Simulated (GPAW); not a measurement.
# How Cu3Au (Auricupride) absorbs and reflects light

Aim: the dielectric function of Cu3Au (Auricupride), and the optical constants that follow from it.

Calculated with GPAW 26.7.0; DFT, PBE, plane-wave PAW (GPAW data sets), scalar-relativistic, RPA, optical limit.

## Step 1: Set-up

The structure is cubic, space group Pm-3m (No. 221). The conventional cell has a = 3.740 Å, b = 3.740 Å, c = 3.740 Å, α = 90.00°, β = 90.00°, γ = 90.00°. Nearest to Au lie 12 Cu at 2.64 Å. Cu has 8 Cu at 2.64 Å and 4 Au at 2.64 Å nearest. Farther neighbours are not listed.

Coordinates:

```
Au Cu
1.0
     3.74000    0.00000    0.00000
     0.00000    3.74000    0.00000
     0.00000    0.00000    3.74000
Au Cu
1 3
Cartesian
  0.0000 0.0000 0.0000
  1.8700 1.8700 0.0000
  1.8700 0.0000 1.8700
  0.0000 1.8700 1.8700
```

## Step 2: Ground state

First the ground state: is it a metal or has it a gap?

This step: DFT, PBE, plane-wave PAW (GPAW data sets), scalar-relativistic, ground state (GPAW 26.7.0).

gs.py

```python
from ase import Atoms
from ase.dft.bandgap import bandgap
from gpaw import GPAW, PW, FermiDirac

atoms = Atoms(['Au', 'Cu', 'Cu', 'Cu'],
              cell=[[3.740000000000, 0.000000000000, 0.000000000000],
                    [0.000000000000, 3.740000000000, 0.000000000000],
                    [0.000000000000, 0.000000000000, 3.740000000000]],
              scaled_positions=[[0.000000000000, 0.000000000000, 0.000000000000],
                                [0.500000000000, 0.500000000000, 0.000000000000],
                                [0.500000000000, 0.000000000000, 0.500000000000],
                                [0.000000000000, 0.500000000000, 0.500000000000]],
              pbc=[True, True, True])
atoms.calc = GPAW(mode=PW(500), xc='PBE', kpts={'size': (6, 6, 6), 'gamma': True},
                  occupations=FermiDirac(0.05), maxiter=150, txt='gs.txt')
print('energy (eV)', atoms.get_potential_energy())
print('Fermi level (eV)', atoms.calc.get_fermi_level())
print('valence electrons', atoms.calc.get_number_of_electrons())
print('gap (eV)', bandgap(atoms.calc, output=None)[0])
print('direct gap (eV)', bandgap(atoms.calc, direct=True, output=None)[0])
atoms.calc.write('gs.gpw')
```

Run with:

```sh
$ OMP_NUM_THREADS=1 python gs.py
```

Numbers of over 12 decimals in the logs are rounded to 6 here.

The log of the run:

```text
__  _  _
 | _ |_)|_||  |
 |__||  | ||/\| - 26.7.0

Versions:
  Python: 3.12.14
  ASE:    3.29.0
  Numpy:  2.5.5
  Scipy:  1.18.1
  Libxc:  7.0.0

Input parameters:
  mode=PW(ecut=500.0),
  kpts=MonkhorstPack(size=(6, 6, 6), gamma=True),
  maxiter=150,
  occupations=Occupations(name='fermi-dirac', width=0.05, fixmagmom=False),
  xc=XC(name='PBE')

Diagonalizing LCAO Hamiltonian
Converting LCAO to pw mode
   .--------.
  /|        |
 * |        |
 |Cu        |
 | |        |
 | .-Cu-----.
 |/    Cu  /
 Au-------*

Atoms  # Å, Bohr magnetons
|   | symbol |        x |        y |        z |    initial magnetic moments |
| 0 |     Au | 0.000000 | 0.000000 | 0.000000 | ( 0.0000,  0.0000,  0.0000) |
| 1 |     Cu | 1.870000 | 1.870000 | 0.000000 | ( 0.0000,  0.0000,  0.0000) |
| 2 |     Cu | 1.870000 | 0.000000 | 1.870000 | ( 0.0000,  0.0000,  0.0000) |
| 3 |     Cu | 0.000000 | 1.870000 | 1.870000 | ( 0.0000,  0.0000,  0.0000) |

Unit cell  # Å
| periodic |        x |        y |        z |  lengths |    angles |
|      yes | 3.740000 | 0.000000 | 0.000000 | 3.740000 | 90.000000 |
|      yes | 0.000000 | 3.740000 | 0.000000 | 3.740000 | 90.000000 |
|      yes | 0.000000 | 0.000000 | 3.740000 | 3.740000 | 90.000000 |

Number of symmetries: 48
Symmetry operations  # r_c * U_cc + t_c -> r_c
|    | kind |            matrix            |
|  0 |  E   |  1, 0, 0,  0, 1, 0,  0, 0, 1 |
|  1 |  σ   |  1, 0, 0,  0, 1, 0,  0, 0,-1 |
|  2 |  σ   |  1, 0, 0,  0, 0, 1,  0, 1, 0 |
|  3 |  C4  |  1, 0, 0,  0, 0, 1,  0,-1, 0 |
|  4 |  C4  |  1, 0, 0,  0, 0,-1,  0, 1, 0 |
|  5 |  σ   |  1, 0, 0,  0, 0,-1,  0,-1, 0 |
|  6 |  σ   |  1, 0, 0,  0,-1, 0,  0, 0, 1 |
|  7 |  C2  |  1, 0, 0,  0,-1, 0,  0, 0,-1 |
|  8 |  σ   |  0, 1, 0,  1, 0, 0,  0, 0, 1 |
|  9 |  C2  |  0, 1, 0,  1, 0, 0,  0, 0,-1 |
| 10 |  C3  |  0, 1, 0,  0, 0, 1,  1, 0, 0 |
| 11 |  S6  |  0, 1, 0,  0, 0, 1, -1, 0, 0 |
| 12 |  S6  |  0, 1, 0,  0, 0,-1,  1, 0, 0 |
| 13 |  C3  |  0, 1, 0,  0, 0,-1, -1, 0, 0 |
| 14 |  C4  |  0, 1, 0, -1, 0, 0,  0, 0, 1 |
| 15 |  S4  |  0, 1, 0, -1, 0, 0,  0, 0,-1 |
| 16 |  C3  |  0, 0, 1,  1, 0, 0,  0, 1, 0 |
| 17 |  S6  |  0, 0, 1,  1, 0, 0,  0,-1, 0 |
| 18 |  σ   |  0, 0, 1,  0, 1, 0,  1, 0, 0 |
| 19 |  C4  |  0, 0, 1,  0, 1, 0, -1, 0, 0 |
| 20 |  C2  |  0, 0, 1,  0,-1, 0,  1, 0, 0 |
| 21 |  S4  |  0, 0, 1,  0,-1, 0, -1, 0, 0 |
| 22 |  S6  |  0, 0, 1, -1, 0, 0,  0, 1, 0 |
| 23 |  C3  |  0, 0, 1, -1, 0, 0,  0,-1, 0 |
| 24 |  S6  |  0, 0,-1,  1, 0, 0,  0, 1, 0 |
| 25 |  C3  |  0, 0,-1,  1, 0, 0,  0,-1, 0 |
| 26 |  C4  |  0, 0,-1,  0, 1, 0,  1, 0, 0 |
| 27 |  σ   |  0, 0,-1,  0, 1, 0, -1, 0, 0 |
| 28 |  S4  |  0, 0,-1,  0,-1, 0,  1, 0, 0 |
| 29 |  C2  |  0, 0,-1,  0,-1, 0, -1, 0, 0 |
| 30 |  C3  |  0, 0,-1, -1, 0, 0,  0, 1, 0 |
| 31 |  S6  |  0, 0,-1, -1, 0, 0,  0,-1, 0 |
| 32 |  C4  |  0,-1, 0,  1, 0, 0,  0, 0, 1 |
| 33 |  S4  |  0,-1, 0,  1, 0, 0,  0, 0,-1 |
| 34 |  S6  |  0,-1, 0,  0, 0, 1,  1, 0, 0 |
| 35 |  C3  |  0,-1, 0,  0, 0, 1, -1, 0, 0 |
| 36 |  C3  |  0,-1, 0,  0, 0,-1,  1, 0, 0 |
| 37 |  S6  |  0,-1, 0,  0, 0,-1, -1, 0, 0 |
| 38 |  σ   |  0,-1, 0, -1, 0, 0,  0, 0, 1 |
| 39 |  C2  |  0,-1, 0, -1, 0, 0,  0, 0,-1 |
| 40 |  σ   | -1, 0, 0,  0, 1, 0,  0, 0, 1 |
| 41 |  C2  | -1, 0, 0,  0, 1, 0,  0, 0,-1 |
| 42 |  C2  | -1, 0, 0,  0, 0, 1,  0, 1, 0 |
| 43 |  S4  | -1, 0, 0,  0, 0, 1,  0,-1, 0 |
| 44 |  S4  | -1, 0, 0,  0, 0,-1,  0, 1, 0 |
| 45 |  C2  | -1, 0, 0,  0, 0,-1,  0,-1, 0 |
| 46 |  C2  | -1, 0, 0,  0,-1, 0,  0, 0, 1 |
| 47 |  i   | -1, 0, 0,  0,-1, 0,  0, 0,-1 |

BZ-sampling:
  Number of BZ points: 216
  Number of IBZ points: 20

  Monkhorst-Pack size: [6, 6, 6]
  Monkhorst-Pack shift: [0.083333, 0.083333, 0.083333]

K-points  # in reciprocal-cell coordinates
|     |                                coordinates |     weight |
|   0 | (  0.00000000,   0.00000000,   0.00000000) | 0.00462963 |
|   1 | (  0.16666667,   0.00000000,   0.00000000) | 0.02777778 |
|   2 | (  0.16666667,   0.16666667,   0.00000000) | 0.05555556 |
|   3 | (  0.16666667,   0.16666667,   0.16666667) | 0.03703704 |
|   4 | (  0.33333333,   0.00000000,   0.00000000) | 0.02777778 |
|   5 | (  0.33333333,   0.16666667,   0.00000000) | 0.11111111 |
|   6 | (  0.33333333,   0.16666667,   0.16666667) | 0.11111111 |
|   7 | (  0.33333333,   0.33333333,   0.00000000) | 0.05555556 |
|   8 | (  0.33333333,   0.33333333,   0.16666667) | 0.11111111 |
|   9 | (  0.33333333,   0.33333333,   0.33333333) | 0.03703704 |
| ... |                                            |            |
|  19 | (  0.50000000,   0.50000000,   0.50000000) | 0.00462963 |

Plane wave coefficients: 1357
Cutoff: 500.0 eV

Spin-components: 1 (collinear spins)
Bands:           31
Projectors:      24
Spin-degeneracy: 2
Datatype:        complex128

Parallelization:
  kpt:    1
  domain: 1
  band:   1

Density:
  Valence electrons: 44.0
  Components: 1
  Grid points: [20 20 20]
  Charge: 0.0  # |e|

Potential:
  Grid points: [20 20 20]

species:
  Au:
    name:    Gold
    id:
    Z:       79.0
    valence: 11
    core:    68
    charge:  0.0  # [|e|]
    compensation charges:
      type: gauss
      rc: 0.42  # [Å]
      lmax: 2
    cutoffs:
      filter: 2.33  # [Å]
      core: 2.81  # [Å]
    projectors
    | kind |    occ | energy [eV] | rcut [Å] |
    |   6s |  1.000 |      -5.728 |    1.323 |
    |   6p |  0.000 |      -0.775 |    1.323 |
    |   5d | 10.000 |      -6.891 |    1.323 |
    |    s |        |      21.484 |    1.323 |
    |    p |        |      26.436 |    1.323 |
    |    d |        |      20.321 |    1.323 |

    Using partial waves for Au as LCAO basis

  Cu:
    name:    Copper
    id:
    Z:       29.0
    valence: 11
    core:    18
    charge:  0.0  # [|e|]
    compensation charges:
      type: gauss
      rc: 0.33  # [Å]
      lmax: 2
    cutoffs:
      filter: 2.06  # [Å]
      core: 2.43  # [Å]
    projectors
    | kind |    occ | energy [eV] | rcut [Å] |
    |   4s |  1.000 |      -4.609 |    1.164 |
    |   4p |  0.000 |      -0.698 |    1.164 |
    |   3d | 10.000 |      -5.039 |    1.058 |
    |    s |        |      22.603 |    1.164 |
    |    p |        |      26.513 |    1.164 |
    |    d |        |      22.172 |    1.058 |

    Using partial waves for Cu as LCAO basis

Reference energy: -651662.626633  # eV

eigensolver:
  PPCG
  Converge bands: occupied
  niter=2

density mixing:
  MSR1-Mixer
  Pratt-step length: 0.05
  Maximum mixing coefficient: 0.75
  Old densities: 10
  SVD Regularization: 0.005
  Good broyden scale: 1.0
  Trust region scale: 1.0
  Backstep threshold: 4.0
  History deletion threshold: 6.0
  Fourier metric: weight=20.0, sigma=0.015

occupation numbers:
  Fermi-Dirac:
    width: 0.0500  # eV

poisson solver:
  ecut: 4000.0  # eV

xc functional:
  name: PBE with 2 nearest neighbor stencil

convergence criteria:
- Maximum [total energy] change in last 3 cyles: 0.0005 eV / valence electron
- Maximum integral of absolute [dens]ity change: 0.0001 electrons / valence electron
- Maximum integral of absolute [eigenst]ate change: 4e-08 eV^2 / valence electron
maximum number of iterations: 150

SCF iterations
|iter     |      energy | eigst |  dens |
|iter:   1||  -17.065800 | +0.10 |       |
|iter:   2||  -16.111652 | -2.10 | -0.95 |
|iter:   3||  -14.375247 | -1.31 | -1.04 |
|iter:   4||  -14.282353 | -2.66 | -1.63 |
|iter:   5||  -14.264945 | -4.04 | -2.03 |
|iter:   6||  -14.258290 | -3.84 | -2.26 |
|iter:   7||  -14.258252c| -5.54 | -3.09 |
|iter:   8||  -14.258273c| -5.86 | -3.41 |
|iter:   9||  -14.258272c| -7.73c| -4.26c|

Converged in 9 steps
SCF loop duration: 9.604 s (1.067 s/step)
Energy contributions relative to reference atoms: (reference = -651662.626633)

Energy contributions:
  Kinetic:         -39.181423
  Coulomb:          30.445054
  Zero:              0.413121
  External:          0.000000
  Xc:               -5.929941
  Entropy:          -0.010165
  Spinorbit:         0.000000
  ----------------------------
  Free energy:     -14.263354
  Extrapolated:    -14.258272

dipole moment: (-21.096957, -21.096957, -21.096957)  # |e|*Ang

Fermi level: 8.922
Eigenvalues  # (at kpt = [0.000, 0.000, 0.000])
| band index |      eig [eV] | occ [0-2] |
|          0 |        -0.866 |     2.000 |
|        ... |               |           |
|         13 |         7.206 |     2.000 |
|         14 |         7.206 |     2.000 |
|         15 |         7.330 |     2.000 |
|         16 |         7.330 |     2.000 |
|         17 |         7.330 |     2.000 |
|         18 |         7.458 |     2.000 |
|         19 |         7.458 |     2.000 |
|         20 |         7.458 |     2.000 |
|         21 |        10.098 |     0.000 |
|         22 |        10.098 |     0.000 |
|         23 |        10.098 |     0.000 |
|         24 |        14.920 |     0.000 |
|         25 |        16.431 |     0.000 |
|         26 |        16.431 |     0.000 |
|         27 |        20.151 |     0.000 |
|         28 |        20.151 |     0.000 |
|        ... |               |           |
|         30 |        21.869 |     0.000 |

No gap
No difference between direct/indirect transitions

--- standard output ---
energy (eV) -14.258272
Fermi level (eV) 8.921672
valence electrons 44.0
gap (eV) 0.0
direct gap (eV) 0.0
```

Wall time 12 s (1 thread of Arm Neoverse V2, shared host); peak memory 0.16 GiB.

This step gave:

* energy: -14.26 eV
* Fermi energy: 8.922 eV
* electrons: 44

There are states at the Fermi level within the smearing, so the occupations stay smeared and the carriers get a Drude term.

## Step 3: Bands for the response

At the fixed density, many empty bands are solved on the mesh of the response, since the spectrum sums over them.

This step: DFT, PBE, plane-wave PAW (GPAW data sets), scalar-relativistic, bands at fixed density (GPAW 26.7.0).

nscf.py

```python
from ase.dft.bandgap import bandgap
from gpaw import GPAW, FermiDirac

calc = GPAW('gs.gpw').fixed_density(kpts={'size': (12, 12, 12), 'gamma': True}, nbands=68, convergence={'bands': 62},
                                    occupations=FermiDirac(0.05), txt='nscf.txt')
print('gap (eV)', bandgap(calc, output=None)[0])
print('direct gap (eV)', bandgap(calc, direct=True, output=None)[0])
print('top band over the Fermi level (eV)', min(calc.get_eigenvalues(kpt=k)[61] for k in range(len(calc.get_ibz_k_points()))) - calc.get_fermi_level())
calc.write('full.gpw', mode='all')
```

Run with:

```sh
$ OMP_NUM_THREADS=1 python nscf.py
```

The log of the run:

```text
Diagonalizing LCAO Hamiltonian
Converting LCAO to pw mode
convergence criteria:
- Maximum integral of absolute [eigenst]ate change: 4e-08 eV^2 / valence electron
maximum number of iterations: 150

SCF iterations
|iter     |      energy | eigst |  dens |
|iter:   1||             | +3.25 |       |
|iter:   2||             | +1.97 |       |
|iter:   3||             | +0.72 |       |
|iter:   4||             | -0.30 |       |
|iter:   5||             | -1.10 |       |
|iter:   6||             | -1.80 |       |
|iter:   7||             | -2.46 |       |
|iter:   8||             | -3.12 |       |
|iter:   9||             | -3.79 |       |
|iter:  10||             | -4.44 |       |
|iter:  11||             | -5.09 |       |
|iter:  12||             | -5.74 |       |
|iter:  13||             | -6.36 |       |
|iter:  14||             | -6.88 |       |
|iter:  15||             | -7.25 |       |
|iter:  16||             | -7.55c|       |
SCF steps: 16
  __  _  _
 | _ |_)|_||  |
 |__||  | ||/\| - 26.7.0

Versions:
  Python: 3.12.14
  ASE:    3.29.0
  Numpy:  2.5.5
  Scipy:  1.18.1
  Libxc:  7.0.0

Input parameters:
  mode=PW(ecut=500.0),
  convergence={'bands': 62},
  gpts=array([20, 20, 20]),
  kpts=MonkhorstPack(size=(12, 12, 12), gamma=True),
  maxiter=150,
  nbands=68,
  occupations=Occupations(name='fermi-dirac', width=0.05, fixmagmom=False),
  parallel={},
  xc=XC(name='PBE')

--- standard output ---
gap (eV) 0.0
direct gap (eV) 0.0
top band over the Fermi level (eV) 39.745606
```

Wall time 2.3 min (1 thread); peak memory 0.31 GiB.

(Part 1 of 2 ends here.)

[Machine, clock and banner lines and Python warnings are left out of the logs.]

[Logs are printed without paths, hosts, clocks, repeated set-up lines and the standing remarks that a program may print on its own settings, such as how far it seeks lower states.]

[Hosts, paths, dates, database ids (printed as entryN), source tags and the programs' standing remarks are cut or masked in the printed files.]
